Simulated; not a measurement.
**V_Cl (−1) in a 54-atom cell of AgCl (Fm-3m)**

One charge state (−1) of a vacancy in AgCl (Fm-3m), run in a cell of 54 host atoms with 1 Cl taken out.

Calculated with an electronic-structure code; plane-wave PAW DFT, r2SCAN; relaxation and single points of a defect supercell at fixed charge in a uniform background.

## Step 1: The structure

The cell holds 53 atoms: 27 Ag and 26 Cl. Cell: a = 11.763 Å, b = 11.763 Å, c = 11.763 Å, α = 60.0°, β = 60.0°, γ = 60.0°. It derives from AgCl (space group Fm-3m). Nearest the centre at fractional (0.500, 0.500, 0.500): Ag46 at 2.77 Å, Ag50 at 2.77 Å, Ag34 at 2.77 Å, Ag28 at 2.77 Å, Ag44 at 2.77 Å, Ag32 at 2.77 Å, Cl10 at 3.92 Å, Cl22 at 3.92 Å. The cell carries charge −1.

Structure file:

```xyz
53
Lattice="0.0000 8.3180 8.3180 8.3180 0.0000 8.3180 8.3180 8.3180 0.0000" Properties=species:S:1:pos:R:3 pbc="T T T"
Ag    0.0000    0.0000    0.0000
Cl    2.7727    2.7727    2.7727
Ag    2.7727    2.7727    0.0000
Cl    5.5453    5.5453    2.7727
Ag    5.5453    5.5453    0.0000
Cl    8.3180    8.3180    2.7727
Ag    2.7727    0.0000    2.7727
Cl    5.5453    2.7727    5.5453
Ag    5.5453    2.7727    2.7727
Cl    8.3180    5.5453    5.5453
Ag    8.3180    5.5453    2.7727
Cl   11.0907    8.3180    5.5453
Ag    5.5453    0.0000    5.5453
Cl    8.3180    2.7727    8.3180
Ag    8.3180    2.7727    5.5453
Cl   11.0907    5.5453    8.3180
Ag   11.0907    5.5453    5.5453
Cl   13.8633    8.3180    8.3180
Ag    0.0000    2.7727    2.7727
Cl    2.7727    5.5453    5.5453
Ag    2.7727    5.5453    2.7727
Cl    5.5453    8.3180    5.5453
Ag    5.5453    8.3180    2.7727
Cl    8.3180   11.0907    5.5453
Ag    2.7727    2.7727    5.5453
Cl    5.5453    5.5453    8.3180
Ag    5.5453    5.5453    5.5453
Ag    8.3180    8.3180    5.5453
Cl   11.0907   11.0907    8.3180
Ag    5.5453    2.7727    8.3180
Cl    8.3180    5.5453   11.0907
Ag    8.3180    5.5453    8.3180
Cl   11.0907    8.3180   11.0907
Ag   11.0907    8.3180    8.3180
Cl   13.8633   11.0907   11.0907
Ag    0.0000    5.5453    5.5453
Cl    2.7727    8.3180    8.3180
Ag    2.7727    8.3180    5.5453
Cl    5.5453   11.0907    8.3180
Ag    5.5453   11.0907    5.5453
Cl    8.3180   13.8633    8.3180
Ag    2.7727    5.5453    8.3180
Cl    5.5453    8.3180   11.0907
Ag    5.5453    8.3180    8.3180
Cl    8.3180   11.0907   11.0907
Ag    8.3180   11.0907    8.3180
Cl   11.0907   13.8633   11.0907
Ag    5.5453    5.5453   11.0907
Cl    8.3180    8.3180   13.8633
Ag    8.3180    8.3180   11.0907
Cl   11.0907   11.0907   13.8633
Ag   11.0907   11.0907   11.0907
Cl   13.8633   13.8633   13.8633
```

The host's dielectric constants go in as inputs: 5.33 for the electrons alone, 16.41 with the ions, computed on the host (DFPT, PBEsol, on the r2SCAN cell), and a cell off the functional's own equilibrium shifts the ionic part.

The cell's shortest repeat is 11.8 Å.

## Step 2: Relaxation, r2SCAN

Each atom starts 0.05 Å or so off its site in a random direction: a symmetric start keeps its symmetry, and would miss off-centre moves and Jahn–Teller distortions. Forces are taken at one point at (¼, ¼, ¼). The cell holds 1 electron more than the neutral one, with a uniform background that keeps it neutral on the whole.

Contents of qm1.relax/input.yaml:

```yaml
crystal:
  lattice:
    - [0.0, 2.772663, 2.772663]
    - [2.772663, 0.0, 2.772663]
    - [2.772663, 2.772663, 0.0]
  atoms:
    - { symbol: Ag, position: [0.0, 0.0, 0.0] }
    - { symbol: Cl, position: [0.5, 0.5, 0.5] }
  supercell: [3, 3, 3]
  defects: [{ vacancy: 27 }]
total_charge: -1
basis:
  ecutwfc: 500
  xc_grid: 2
hamiltonian:
  xc: r2scan
  pseudopotentials: { kind: paw, paw: { folder: soft_1 } }
kpoints:
  mp_grid: { grid: [1, 1, 1], shift: [0.25, 0.25, 0.25] }
scf:
  occupations: { method: fixed }
  max_iter: 60
output:
  forces: true
  charged_corrections: { epsilon: 5.33, static_epsilon: 16.41 }
relax:
  f_tol: 0.02
  max_steps: 80
  random_displacement: { amplitude: 0.05, seed: 5565 }
checkpoint:
  write: "../qm1.relax.run"
  compress: false
  write_wavefunctions: true
  write_every: 100000
```

Run with:

```bash
$ dft run input.yaml --threads 4 --pin off --max-ram 15073MiB --backend cpu --events-out ev --progress --plain --runs-dir out
```

Numbers of over 12 decimals in the logs are rounded to 6 here.

Output:

```text
[... repeated set-up lines and file paths are left out, and long positions are rounded to six places ...]
Engine: dft, aarch64-unknown-linux-gnu
Pseudopotentials: kind: paw
Pseudopotential: Ag, paw, valence charge 19, recommended cutoff 500 eV (meta_gga), soft_1/Ag.paw
Pseudopotential: Cl, paw, valence charge 7, recommended cutoff 500 eV (meta_gga), soft_1/Cl.paw
Functional definition: r2SCAN
  parameter k0 = 0.174
  parameter k1 = 0.065
  parameter a1 = 4.9479
  exchange = r2scan_x(k0 = k0, k1 = k1, a1 = a1)
  correlation = r2scan_c
Crystal: 53 atoms, lattice volume = 1151.026 Å³
Basis set: ecut = 500 eV, 29123 PW (Γ), exchange–correlation on 180×180×180 points (8 copies of the dense FFT grid, shifted against one another)
Bands: 418, of which v1, the nominal top of the filled ones, is band 348 counted from 1 (347 counted from 0)
Symmetry: 1 space group operations
k-points: 1
Non-local potential: Ag, projectors of the file, l = 0: 3, l = 1: 2, l = 2: 2, l = 3: 1
Non-local potential: Cl, projectors of the file, l = 0: 2, l = 1: 2, l = 2: 1
PAW form: soft (Blöchl's): semilocal exchange-correlation on the pseudo side does not see the compensation charge
PAW frozen core: Ag, regenerated for the run's functional (the file was generated under x = pbe(κ = 0.804, μ = 0.219515), c = pbe(β = 0.066725))
PAW frozen core: Cl, regenerated for the run's functional (the file was generated under x = pbe(κ = 0.804, μ = 0.219515), c = pbe(β = 0.066725))
PAW one-centre angular grid: Ag, 590 points (default); XC on 160 Gauss nodes
PAW one-centre angular grid: Cl, 302 points (default); XC on 160 Gauss nodes
Initial density: superposition of atomic densities (chi_scale 0.1, normalization cell, long waves kept (reshape's long-wave potential 0.24 eV rms))
Initial wavefunctions: pseudopotential atomic-orbital guess
Functional: x = r2scan, c = r2scan; τ floored in thin density (d = 2e-4 eV/Å³)
SCF iter   1: F=—  HF=-233515.756827 eV  |F-HF|=—  |Δ(HF+E_count)|=         —  Δρ=5.56e-2  dr2=4.76e1  dr2_τ=5.90e-1  ethr=3.10e-3  ⟨swp⟩=5.0  Hψ=1134  notcnv=0  defer=66
preconditioner: auto → Resta (q_TF=auto, 2.509 Å⁻¹)  ε∞=5.7  [insulator: Δε(μ)=1.435 eV  Ē_g=11.053 eV  n_scr=330 (ndim 8)  ℏωp=24.0 eV  f_vac=0.022  ε∞_Penn≈5.7]
SCF iter   2: F=—  HF=-233501.915911 eV  |F-HF|=—  |Δ(HF+E_count)|=    1.38e1  Δρ=1.65e-2  dr2=4.26e0  dr2_τ=5.04e-1  ethr=3.10e-3  ⟨swp⟩=3.0  Hψ=827  notcnv=0  defer=66
SCF iter   3: F=—  HF=-233501.151239 eV  |F-HF|=—  |Δ(HF+E_count)|=   7.65e-1  Δρ=6.75e-3  dr2=3.65e-1  dr2_τ=1.43e-2  ethr=6.12e-4  ⟨swp⟩=3.0  Hψ=607  notcnv=0  defer=66
SCF iter   4: F=—  HF=-233501.173687 eV  |F-HF|=—  |Δ(HF+E_count)|=   2.24e-2  Δρ=1.26e-3  dr2=1.65e-2  dr2_τ=1.18e-3  ethr=5.24e-5  ⟨swp⟩=3.0  Hψ=573  notcnv=0  defer=68
SCF iter   5: F=—  HF=-233501.175188 eV  |F-HF|=—  |Δ(HF+E_count)|=   1.50e-3  Δρ=2.83e-4  dr2=1.17e-3  dr2_τ=5.80e-5  ethr=2.38e-6  ⟨swp⟩=2.0  Hψ=496  notcnv=0  defer=68
SCF iter   6: F=—  HF=-233501.177870 eV  |F-HF|=—  |Δ(HF+E_count)|=   2.68e-3  Δρ=1.36e-4  dr2=1.87e-4  dr2_τ=1.25e-5  ethr=1.69e-7  ⟨swp⟩=2.0  Hψ=766  notcnv=0  defer=68
SCF iter   7: F=—  HF=-233501.177871 eV  |F-HF|=—  |Δ(HF+E_count)|=   1.81e-6  Δρ=5.28e-5  dr2=3.11e-5  dr2_τ=2.58e-6  ethr=2.68e-8  ⟨swp⟩=2.0  Hψ=703  notcnv=0  defer=68
SCF iter   8: F=-233501.177872 eV  HF=-233501.177870 eV  |F-HF|=1.95e-6  |Δ(HF+E_count)|=   1.70e-6  Δρ=1.10e-5  dr2=3.09e-6  dr2_τ=3.86e-8  ethr=1.44e-9  ⟨swp⟩=4.0  Hψ=1332  notcnv=0
SCF 1 converged in 8 iterations: F = -233501.177872 eV  dr2 = 3.09e-6
  greatest PAW one-centre occupation: 1.002 electrons in one spin orbital (limit 2), on the Ag atom at site 49 (counted from 0), in its partial waves of l = 0
relax step   1: F+E_penalty+E_count = -233501.17787163 eV  Δ(F+E_penalty+E_count) = +0.000e0 eV  max|allowed force component| = 3.577e-1 eV/Å  Δτ_max = 0.0000 Å  (8 SCF iters, dr2 threshold 1.00e-5 eV, accepted)
[... the SCF cycles and remarks between the steps are left out from here to the last step ...]
relax step   2: F+E_penalty+E_count = -233501.62657858 eV  Δ(F+E_penalty+E_count) = -4.487e-1 eV  max|allowed force component| = 4.496e-1 eV/Å  Δτ_max = 0.1946 Å  (7 SCF iters, dr2 threshold 7.99e-6 eV, accepted)
relax step   3: F+E_penalty+E_count = -233502.18777008 eV  Δ(F+E_penalty+E_count) = -5.612e-1 eV  max|allowed force component| = 7.179e-1 eV/Å  Δτ_max = 0.1950 Å  (7 SCF iters, dr2 threshold 1.26e-5 eV, accepted)
relax step   4: F+E_penalty+E_count = -233502.99609924 eV  Δ(F+E_penalty+E_count) = -8.083e-1 eV  max|allowed force component| = 8.443e-1 eV/Å  Δτ_max = 0.1909 Å  (6 SCF iters, dr2 threshold 1.00e-4 eV, accepted)
relax step   5: F+E_penalty+E_count = -233503.78782190 eV  Δ(F+E_penalty+E_count) = -7.917e-1 eV  max|allowed force component| = 2.945e-1 eV/Å  Δτ_max = 0.1967 Å  (6 SCF iters, dr2 threshold 1.00e-4 eV, accepted)
relax step   6: F+E_penalty+E_count = -233503.86269261 eV  Δ(F+E_penalty+E_count) = -7.487e-2 eV  max|allowed force component| = 3.001e-1 eV/Å  Δτ_max = 0.1188 Å  (6 SCF iters, dr2 threshold 1.05e-5 eV, accepted)
relax step   7: F+E_penalty+E_count = -233503.89268784 eV  Δ(F+E_penalty+E_count) = -3.000e-2 eV  max|allowed force component| = 9.557e-3 eV/Å  Δτ_max = 0.0481 Å  (5 SCF iters, dr2 threshold 1.10e-5 eV, accepted)
iter 1 solved again at ethr=1.48e-9 eV; its pass at ethr=3.10e-3 eV (dr2=1.03e-5 eV) is discarded
SCF iter   1: F=—  HF=-233503.892689 eV  |F-HF|=—  |Δ(HF+E_count)|=         —  Δρ=2.57e-5  dr2=1.03e-5  dr2_τ=6.86e-7  ethr=1.48e-9  ⟨swp⟩=1.0  Hψ=1090  notcnv=0  defer=67
SCF iter   2: F=—  HF=-233503.892690 eV  |F-HF|=—  |Δ(HF+E_count)|=   6.64e-7  Δρ=1.54e-5  dr2=4.22e-6  dr2_τ=1.28e-7  ethr=1.48e-9  ⟨swp⟩=2.0  Hψ=668  notcnv=0  defer=67
SCF iter   3: F=—  HF=-233503.892691 eV  |F-HF|=—  |Δ(HF+E_count)|=   1.16e-6  Δρ=6.83e-6  dr2=8.25e-7  dr2_τ=4.15e-8  ethr=6.06e-10  ⟨swp⟩=2.0  Hψ=561  notcnv=0  defer=67
SCF iter   4: F=-233503.892691 eV  HF=-233503.892691 eV  |F-HF|=2.88e-9  |Δ(HF+E_count)|=   5.56e-8  Δρ=1.32e-6  dr2=2.68e-8  dr2_τ=1.03e-9  ethr=1.44e-11  ⟨swp⟩=3.0  Hψ=1645  notcnv=0
SCF 8 converged in 4 iterations: F = -233503.892691 eV  dr2 = 2.68e-8
relax step   8: F+E_penalty+E_count = -233503.89269098 eV  Δ(F+E_penalty+E_count) = -3.139e-6 eV  max|allowed force component| = 9.477e-3 eV/Å  Δτ_max = 0.0000 Å  (4 SCF iters, accepted)
NSCF: frozen V_eff on 1 k-points
the band table was solved once a step of the walk had ended and its energy, with any forces and stress, was formed, with the checks that follow a solve (1684 applications of the Hamiltonian). They found nothing against the state; [...]
iter 1 solved again at ethr=3.87e-12 eV; its pass at ethr=3.10e-3 eV (dr2=2.70e-8 eV) is discarded
SCF iter   1: F=—  HF=-233503.892691 eV  |F-HF|=—  |Δ(HF+E_count)|=         —  Δρ=1.32e-6  dr2=2.68e-8  dr2_τ=1.03e-9  ethr=3.87e-12  ⟨swp⟩=2.0  Hψ=1195  notcnv=0
SCF iter   2: F=-233503.892691 eV  HF=-233503.892691 eV  |F-HF|=1.11e-9  |Δ(HF+E_count)|=   5.41e-9  Δρ=8.78e-7  dr2=1.35e-8  dr2_τ=3.25e-10  ethr=3.85e-12  ⟨swp⟩=3.0  Hψ=966  notcnv=0
SCF 9 converged in 2 iterations: F = -233503.892691 eV  dr2 = 1.35e-8
NSCF: frozen V_eff on 1 k-points
the band table was solved once a step of the walk had ended and its energy, with any forces and stress, was formed, with the checks that follow a solve (1147 applications of the Hamiltonian). They found nothing against the state; [...]
SCF converged after 2 iterations
Free energy (F): -233503.892691 eV
Harris-Foulkes:  -233503.892691 eV  (|F-HF|=1.11e-9)
Internal energy: -233503.892691 eV  (E = F + TS)
E sigma→0 (E₀):  -233503.892691 eV
Fermi energy:    7.421769 eV
--- Per-component energies (eV) ---
  E_band       = -10540.967988
  E_kinetic    = 16668.245244
  E_local      = -87205.129362  (includes V_loc(G=0)·N_el)
  E_nonlocal   = 1773.676083
  E_hartree    = 40563.969122
  E_xc         = -6733.616516
  E_vxc        = -9259.573231  (∫ρ·V_xc dr)
  E_paw        = -124828.621124  (= ΣΔE_a)
  E_vpaw       = -14246.241761  (= ΣTr[D̂ρ^β])
  E_aug_tail   = 0.004749  (compensation charges beyond the density's cutoff)
  E_vtau       = 600.114141  (kinetic-family band-sum trace: ∫τ·v_τ [+ j·A + Jᵃ·Aᵃ] dr)
  E_ewald      = -73725.123054
  E_core_change = -17.297833  (= ΣΔE_core)
  E_smearing   = -0.000000  (= −TS)
  E_closure    = -0.000000  (closes the sum)
  E_deformation_potential = -13.926044  (in the stress; not in F)
  Σ components = -233503.892691   (vs F -233503.892691, Δ=0.00e0)
--- Forces (eV/Å), atoms counted from 1 ---
  atom   1  Ag    -0.00140394    -0.00095468     0.00163639
  atom   2  Cl    -0.00137699    -0.00037286    -0.00034355
  [... 7 atoms left out ...]
  atom  10  Cl     0.00123767     0.00258597    -0.00126699
  [... 1 atom left out ...]
  atom  12  Cl    -0.00471513     0.00097759     0.00424539
  [... 3 atoms left out ...]
  atom  16  Cl    -0.00088058    -0.00023635     0.00028493
  [... 5 atoms left out ...]
  atom  22  Cl     0.00290987     0.00093817     0.00026101
  [... 5 atoms left out ...]
  atom  28  Ag     0.00284327    -0.00498269     0.00556153
  [... 3 atoms left out ...]
  atom  32  Ag     0.00260939     0.00308213    -0.00416297
  [... 1 atom left out ...]
  atom  34  Ag    -0.00104891    -0.00173768    -0.00059186
  [... 9 atoms left out ...]
  atom  44  Ag    -0.00003611    -0.00030565     0.00126484
  [... 1 atom left out ...]
  atom  46  Ag    -0.00113928    -0.00234755     0.00313432
  [... 3 atoms left out ...]
  atom  50  Ag    -0.00324610     0.00413777    -0.00644481
  [... 3 atoms left out ...]
  max |Σ_I F_I| component: 5.49e-3 eV/Å
--- Charged-cell corrections in eV (Makov–Payne, q = -1.000 e, ε = 16.410) ---
  F (periodic)     = -233503.892691  (uncorrected; the corrections below are reported, never added to it)
  E_corr1          = +0.120918  (monopole, q²α_M/2εL)
  F Makov-Payne    = -233503.771773  (F + E_corr1; no measured alignment; for a localised charge, not one spread in a band: unchecked)
  no potential alignment in this run, which stands beside a crystal: run the host's input off dft write-host-input, and read the two finished runs by dft place-levels (neither reads a slab, a wire or a sheet, whose cell leaves a vacuum)
--- Band table (eV) ---
  k-point 0: bands = ["-85.3186", "-85.3111", "-85.3101", "-85.3089", [... 410 left out ...] "16.2343", "16.2517", "16.2540", "16.2771"]
--- Relaxed structure (8 steps of the walk, 8 accepted, 0 SCFs on fresh bases) ---
  F+E_penalty+E_count = -233503.89269098 eV   max|allowed force component| = 9.477e-3 eV/Å
  atoms:
    - { symbol: Ag, position: [0.000279, 5.831927253566944e-5, 4.653946833489976e-5] }
    - { symbol: Cl, position: [0.167698, 0.168241, 0.167867] }
    [... 7 atoms left out ...]
    - { symbol: Cl, position: [0.166548, 0.499928, 0.500648] }
    [... 1 atom left out ...]
    - { symbol: Cl, position: [0.166497, 0.500051, 0.832824] }
    [... 3 atoms left out ...]
    - { symbol: Cl, position: [0.166902, 0.832895, 0.499395] }
    [... 5 atoms left out ...]
    - { symbol: Cl, position: [0.499664, 0.166867, 0.500579] }
    [... 5 atoms left out ...]
    - { symbol: Ag, position: [0.380251, 0.379297, 0.619886] }
    [... 3 atoms left out ...]
    - { symbol: Ag, position: [0.379450, 0.620050, 0.379609] }
    [... 1 atom left out ...]
    - { symbol: Ag, position: [0.378845, 0.619515, 0.619872] }
    [... 9 atoms left out ...]
    - { symbol: Ag, position: [0.620221, 0.380249, 0.379481] }
    [... 1 atom left out ...]
    - { symbol: Ag, position: [0.619608, 0.379764, 0.619602] }
    [... 3 atoms left out ...]
    - { symbol: Ag, position: [0.618727, 0.620439, 0.379654] }
    [... 3 atoms left out ...]
```

Run time: 4.9 min. Hardware: 4 threads of Arm Neoverse V2, shared host; peak memory 3.8 GiB.

Relaxation path:

```tsv
step	energy less that of the first step (eV)	largest force component (eV/Å)
1	0.0000	0.3577
2	-0.4487	0.4496
3	-1.0099	0.7179
4	-1.8182	0.8443
5	-2.6100	0.2945
6	-2.6848	0.3001
7	-2.7148	0.0096
8	-2.7148	0.0095
```

The atoms that moved most (Å, from the sites as typed, ahead of the random displacement, the mean shift of all atoms taken out):

```tsv
atom	dx	dy	dz	length
Ag50	0.004	-0.009	-0.781	0.781
Ag34	-0.778	-0.006	-0.012	0.778
Ag46	-0.002	-0.778	-0.003	0.778
Ag44	0.777	0.002	0.006	0.777
Ag28	-0.004	0.006	0.775	0.775
Ag32	0.000	0.773	-0.002	0.773
Cl14	0.006	0.043	0.013	0.045
Cl53	-0.027	-0.026	-0.025	0.045
```

The largest force component ends at 0.0095 eV/Å, within the tolerance of 0.02 eV/Å. The energy fell by 2.71 eV, counted from the randomly displaced start.

The atoms nearest to the centre after the run:

```tsv
atom	distance (Å)
Ag50	1.989
Ag46	1.990
Ag34	1.991
Ag44	1.999
Ag28	2.000
Ag32	2.004
Cl29	3.904
Cl45	3.904
Cl33	3.907
Cl39	3.913
Cl43	3.915
Cl26	3.917
Cl16	3.917
Cl22	3.917
Cl24	3.918
Cl12	3.919
```

(Continued in part 2 of 2.)

[Logs are printed without paths, hosts, clocks, repeated set-up lines and the standing remarks that a program may print on its own settings, such as how far it seeks lower states.]

[Hosts, paths, dates, database ids (printed as entryN), source tags and the programs' standing remarks are cut or masked in the printed files.]

[A defect's name tells the site on which it was built; relaxed atoms can leave that site.]

[For some hosts the program warned that the k-mesh of the response run may be too coarse for force constants and the static dielectric constant; such warnings are not shown here.]
